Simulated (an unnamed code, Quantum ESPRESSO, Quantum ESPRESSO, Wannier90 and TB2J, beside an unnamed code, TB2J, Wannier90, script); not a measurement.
# TB2J couplings of MnS against the force theorem without a model

How far can couplings from a Wannier model of MnS be trusted?

Main program and level: Quantum ESPRESSO, Wannier90 and TB2J, beside the unnamed code; PBE with U = 4 eV on Mn, plane waves, collinear spins.

This account leaves out most program logs.

The database entry behind the starting cell differs from later determinations by our own check (an axis about 0.2 % short against later determinations), so it need not match the best structure at ambient conditions.

In doubt: couplings from runs with rigid moments are approximate, which would bear on exchange couplings and what follows from them.

## (1) Starting point

It takes space group Fm-3m (No. 225, cubic). Conventional cell: a = 5.209 Å, b = 5.209 Å, c = 5.209 Å, α = 90.00°, β = 90.00°, γ = 90.00°. Nearest to Mn lie 6 S at 2.60 Å. Nearest to S lie 6 Mn at 2.60 Å. Farther neighbours and most contacts between anions are not listed.

The cell is taken from the Crystallography Open Database. 

## (2) The magnetic state

Isotropic couplings come from the two spin channels of a collinear state, so this run has no spin–orbit coupling. It also sets the energy scale for the windows.

Starting order: signs +− on the magnetic atoms.

Input file scf.in:

```
&control
  calculation = 'scf', prefix = 'w', outdir = './tmp', pseudo_dir = './pseudo'
/
&system
  ibrav = 0, nat = 4, ntyp = 3
  ecutwfc = 72
  occupations = 'smearing', smearing = 'fd', degauss = 0.003675
  nbnd = 31
  nspin = 2
  starting_magnetization(1) = 0.450
  starting_magnetization(2) = -0.450
/
&electrons
  conv_thr = 1e-09, mixing_beta = 0.2, mixing_mode = 'local-TF', electron_maxstep = 100
/
CELL_PARAMETERS angstrom
 0.00000000 2.60450000 2.60450000
 5.20900000 0.00000000 5.20900000
 5.20900000 2.60450000 2.60450000
ATOMIC_SPECIES
 Mn1 1.0 Mn.upf
 Mn2 1.0 Mn.upf
 S 1.0 S.upf
ATOMIC_POSITIONS crystal
 Mn1 0.00000000 0.00000000 0.00000000
 Mn2 0.00000000 0.50000000 0.00000000
 S 0.50000000 0.00000000 0.50000000
 S 0.50000000 0.50000000 0.50000000
K_POINTS automatic
 6 6 6 0 0 0
HUBBARD ortho-atomic
 U Mn1-3d 4.0
 U Mn2-3d 4.0
```

Launch:

```console
$ OMP_NUM_THREADS=1 mpirun -n 2 pw.x -nk 2 -in scf.in > scf.out
```

This step gave:

```yaml
fermi_energy: 10.65 eV
magnetization: 0 μB
absolute_magnetization: 9.72 μB
```

Spin moment in the sphere by atom:

| atom | spin moment in the sphere (μB) |
| --- | --- |
| Mn1 | 4.49 |
| Mn2 | -4.49 |
| S3 | -0.04 |
| S4 | 0.04 |

The run ends antiferromagnetic, in the typed pattern.

## (3) States on the Wannier mesh

This interface needs every point of a uniform mesh, without symmetry, and many empty states for the outer window.

Input file nscf.in:

```
&control
  calculation = 'nscf', prefix = 'w', outdir = './tmp', pseudo_dir = './pseudo', verbosity = 'low'
/
&system
  ibrav = 0, nat = 4, ntyp = 3
  ecutwfc = 72
  occupations = 'smearing', smearing = 'fd', degauss = 0.003675
  nbnd = 40
  nspin = 2
  starting_magnetization(1) = 0.450
  starting_magnetization(2) = -0.450
  nosym = .true., noinv = .true.
/
&electrons
  conv_thr = 1e-09, mixing_beta = 0.2, mixing_mode = 'local-TF', electron_maxstep = 100, diago_full_acc = .true.
/
CELL_PARAMETERS angstrom
 0.00000000 2.60450000 2.60450000
 5.20900000 0.00000000 5.20900000
 5.20900000 2.60450000 2.60450000
ATOMIC_SPECIES
 Mn1 1.0 Mn.upf
 Mn2 1.0 Mn.upf
 S 1.0 S.upf
ATOMIC_POSITIONS crystal
 Mn1 0.00000000 0.00000000 0.00000000
 Mn2 0.00000000 0.50000000 0.00000000
 S 0.50000000 0.00000000 0.50000000
 S 0.50000000 0.50000000 0.50000000
K_POINTS crystal
64
 0.0000000000 0.0000000000 0.0000000000 0.01562500
 0.0000000000 0.0000000000 0.2500000000 0.01562500
 0.0000000000 0.0000000000 0.5000000000 0.01562500
 ... (the rest of the uniform mesh)
HUBBARD ortho-atomic
 U Mn1-3d 4.0
 U Mn2-3d 4.0
```

Launch:

```console
$ OMP_NUM_THREADS=1 mpirun -n 2 pw.x -nk 2 -in nscf.in > nscf.out
```

## (4) The interface to Wannier90, spin up

Overlaps and projections are written for Wannier90; the same call with spin_component = 'down' serves the other channel.

Input file pw2wan.in:

```
&inputpp
  outdir = './tmp', prefix = 'w', seedname = 'w_up'
  write_mmn = .true., write_amn = .true., spin_component = 'up'
/
```

Launch:

```console
$ OMP_NUM_THREADS=1 mpirun -n 2 pw2wannier90.x -in pw2wan.in > pw2wannier90_up.out
```

## (5) Wannier90, spin up

Wannier90 first disentangles the subspace, then fixes the gauge.

Input file w_up.win:

```
num_wann = 20
num_bands = 32
exclude_bands = 1-8
dis_win_max = 22.97
dis_froz_max = 12.65
dis_num_iter = 200
dis_conv_tol = 1e-7
dis_mix_ratio = 0.8
num_iter = 100
conv_tol = 1e-6
conv_window = 4
num_print_cycles = 50
guiding_centres = true
write_hr = true
write_xyz = true
begin projections
f=0.000000,0.000000,0.000000:s;d
f=0.000000,0.500000,0.000000:s;d
f=0.500000,0.000000,0.500000:s;p
f=0.500000,0.500000,0.500000:s;p
end projections
begin unit_cell_cart
ang
 0.00000000 2.60450000 2.60450000
 5.20900000 0.00000000 5.20900000
 5.20900000 2.60450000 2.60450000
end unit_cell_cart
begin atoms_frac
Mn 0.00000000 0.00000000 0.00000000
Mn 0.00000000 0.50000000 0.00000000
S 0.50000000 0.00000000 0.50000000
S 0.50000000 0.50000000 0.50000000
end atoms_frac
mp_grid = 4 4 4
begin kpoints
 0.0000000000 0.0000000000 0.0000000000
 0.0000000000 0.0000000000 0.2500000000
 0.0000000000 0.0000000000 0.5000000000
 ... (the rest of the uniform mesh)
end kpoints
```

Launch:

```console
$ OMP_NUM_THREADS=1 mpirun -n 2 wannier90.x w_up > wannier90_up.out
```

This step gave:

* gauge-invariant spread: 21.09 Å²
* diagonal spread: 0.01419 Å²
* off-diagonal spread: 4.514 Å²
* total spread: 25.62 Å²

Interpolated by postw90 (geninterp) along a path through the zone, the model misses the run's bands near the Fermi energy by 27 meV r.m.s. (97 meV at most).

## (6) Wannier90, spin down

w_dn.win is the same file as w_up.win; the overlaps are those of the other spin channel.

Launch:

```console
$ OMP_NUM_THREADS=1 mpirun -n 2 wannier90.x w_dn > wannier90_dn.out
```

Numbers from this step:

```yaml
gauge_invariant_spread: 21.09 Å²
diagonal_spread: 0.001280 Å²
off_diagonal_spread: 4.842 Å²
total_spread: 25.94 Å²
```

Interpolated by postw90 (geninterp) along a path through the zone, the model misses the run's bands near the Fermi energy by 28 meV r.m.s. (103 meV at most).

## (7) Couplings by TB2J, mesh 5×5×5

TB2J builds Green's functions from the two spin models and rotates the on-site exchange splitting of each magnetic atom.

Launch:

```console
$ OMP_NUM_THREADS=1 wann2J.py --posfile POSCAR --efermi 10.6476 --kmesh 5 5 5 --elements Mn --prefix_up w_up --prefix_down w_dn --emin -15.7 --nz 60 --rcut 8 --np 1 --output_path TB2J_results > tb2j.out
```

exchange.out, its first lines:

```text
==========================================================================================
Information:
Exchange parameters generated by TB2J 0.9.22
 Input from collinear Wannier90 data.
 Tight binding data from ./.
 Prefix of wannier function files:w_up and w_dn.
Warning: Please check if the noise level of Wannier function Hamiltonian to make sure it is much smaller than the exchange values.

Wannier90 WS interpolation: global ndegen Wigner-Seitz weights (scheme 1).

==========================================================================================
Cell (Angstrom):
0.00000000  2.60450000  2.60450000
5.20900000  0.00000000  5.20900000
5.20900000  2.60450000  2.60450000

==========================================================================================
Atoms:
(Note: charge and magmoms only count the wannier functions.)
Atom number        x             y             z       w_charge  w_magmom
Mn1             0.00000000    0.00000000    0.00000000    5.7828    4.7360
Mn2             2.60450000    0.00000000    2.60450000    5.7096   -4.7634
S1              2.60450000    2.60450000    2.60450000    7.2972   -0.0819
S2              5.20900000    2.60450000    5.20900000    7.1320    0.0309
Total                                                    25.9216   -0.0784

==========================================================================================
Orbitals used in decomposition:
The name of the orbitals for the decomposition:
Mn1 : ['orb_1', 'orb_2', 'orb_3', 'orb_4', 'orb_5', 'orb_6']
Mn2 : ['orb_1', 'orb_2', 'orb_3', 'orb_4', 'orb_5', 'orb_6']

==========================================================================================
Exchange:
    i      j          R        J_iso(meV)          vector          distance(A)
----------------------------------------------------------------------------------------
   Mn1   Mn2   ( -1,  -1,   1) -2.4737   ( 2.604,  0.000, -2.604)  3.683
J_iso: -2.4737
Combined J tensor (meV) [J = Jiso*I + DMI_antisymmetric + Jani_symmetric]:
[[-2.474  0.     0.   ]
 [ 0.    -2.474  0.   ]
 [ 0.     0.    -2.474]]
----------------------------------------------------------------------------------------
   Mn1   Mn1   ( -1,   0,   0)  4.0465   ( 0.000, -2.604, -2.604)  3.683
J_iso:  4.0465
Combined J tensor (meV) [J = Jiso*I + DMI_antisymmetric + Jani_symmetric]:
[[4.046 0.    0.   ]
 [0.    4.046 0.   ]
 [0.    0.    4.046]]
----------------------------------------------------------------------------------------
   Mn1   Mn2   ( -1,   0,   0) -2.5215   ( 2.604, -2.604,  0.000)  3.683
J_iso: -2.5215
Combined J tensor (meV) [J = Jiso*I + DMI_antisymmetric + Jani_symmetric]:
[[-2.521  0.     0.   ]
 [ 0.    -2.521  0.   ]
 [ 0.     0.    -2.521]]
----------------------------------------------------------------------------------------
   Mn2   Mn2   ( -1,   0,   0) -1.9213   ( 0.000, -2.604, -2.604)  3.683
J_iso: -1.9213
Combined J tensor (meV) [J = Jiso*I + DMI_antisymmetric + Jani_symmetric]:
```

## (8) Couplings by TB2J, mesh 7×7×7

A finer mesh tests the convergence of the sums.

Launch:

```console
$ OMP_NUM_THREADS=1 wann2J.py --posfile POSCAR --efermi 10.6476 --kmesh 7 7 7 --elements Mn --prefix_up w_up --prefix_down w_dn --emin -15.7 --nz 60 --rcut 8 --np 1 --output_path TB2J_results > tb2j.out
```

From the coarser to the finer mesh the mean of the nearest shell goes from -0.946 to -2.33 meV, so these sums are not converged.

## (9) The force theorem without a model

The same theorem can be summed over the plane-wave states with the whole exchange field, which needs no model and serves as the reference.

Input file input.yaml:

```yaml
crystal:
  lattice:
    - [0.0, 2.6045, 2.6045]
    - [5.209, 0.0, 5.209]
    - [5.209, 2.6045, 2.6045]
  atoms:
    - { symbol: Mn, position: [0.0, 0.0, 0.0], spin: 4.5 }
    - { symbol: Mn, position: [0.0, 0.5, 0.0], spin: -4.5 }
    - { symbol: S, position: [0.5, 0.0, 0.5] }
    - { symbol: S, position: [0.5, 0.5, 0.5] }
magnetization:
  spin_polarized: true
kpoints:
  mp_grid: { grid: [6, 6, 6] }
scf:
  occupations: { method: fermi_dirac, width: 0.1 }
  max_iter: 120
hamiltonian:
  xc: pbe
  hubbard: { sites: [{ species: Mn, l: d, u_eff: 4.0 }] }
output:
  eigenstates:
    nscf_kmesh: { grid: [9, 9, 9] }
    top_band: c63
    exchange_couplings: { magnetic: [{ species: Mn }], moments: rigid }
```

Launch:

```console
$ dft run input.yaml --threads 2 --pin off --max-ram 5120MiB --backend cpu --events-out ev --progress --plain --runs-dir out
```

The job ended after 63 s (2 threads; peak memory 0.98 GiB).

Both sets by shell (meV; means, or a range where the pairs of a shell differ clearly):

| pair | distance (Å) | pairs | TB2J | without a model |
| --- | --- | --- | --- | --- |
| Mn-Mn | 3.683 | 8 | -2.76 to -1.94 | -0.971 |
| Mn-Mn opposed | 3.683 | 16 | -2.38 to -2.21 | -0.985 |
| Mn-Mn | 5.209 | 12 | -6.37 to -0.0648 | -4.69 |
| Mn-Mn | 6.380 | 16 | -0.271 to -0.0548 | -0.137 |
| Mn-Mn opposed | 6.380 | 32 | -0.123 to -0.0489 | -0.151 |

## (10) Summary of results

- J of Mn-Mn at 5.209 Å, TB2J (E = −Σ J e·e, ordered pairs): -6.37 to -0.0648 meV
- J of Mn-Mn at 5.209 Å, without a model: -4.69 meV
- r.m.s. difference over the listed pairs: 70 % of the reference

What this shows: For the strongest shell of the reference, Mn-Mn at 5.209 Å, TB2J gives -6.37 to -0.0648 meV and the sum without a model -4.69 meV; over all listed pairs the two differ by 70 % of the reference (r.m.s.). The TB2J set misses by more than a quarter, so it isn't confirmed. TB2J takes the on-site part of the exchange splitting and leaves out spin-dependent hoppings, so its couplings hang on the Wannier functions; known faults of TB2J with misplaced Wannier centres can add to a miss. The reference is free of that choice, but its convergence in the mesh wasn't tested. Potentials (norm-conserving and PAW), meshes and smearings (0.05 and 0.1 eV) differ too, and the largest site moments are 4.49 and 4.48 μB. Summed over the listed shells with the signs of this state, the reference couplings are negative, so they speak against it. Both rotate rigid moments at a frozen potential, which can miss size and sign. The typed state was kept; it was not shown to be the lowest, and a real sample may order otherwise.

[Logs and program files are shortened in this print: banners, set-up blocks, solver, clock and traceback lines can be left out without a mark of their own.]

[Logs are printed without paths, hosts, clocks, repeated set-up lines and the standing remarks that a program may print on its own settings, such as how far it seeks lower states.]

[Hosts, paths, dates, database ids (printed as entryN), source tags and the programs' standing remarks are cut or masked in the printed files.]

[Where a cell is said to come from a database of computed structures, the database is the Materials Project.]

[Lattice constants of own cells that a recipe calls measured were typed without a cited source.]

[This study's Quantum ESPRESSO runs used version 7.5.]
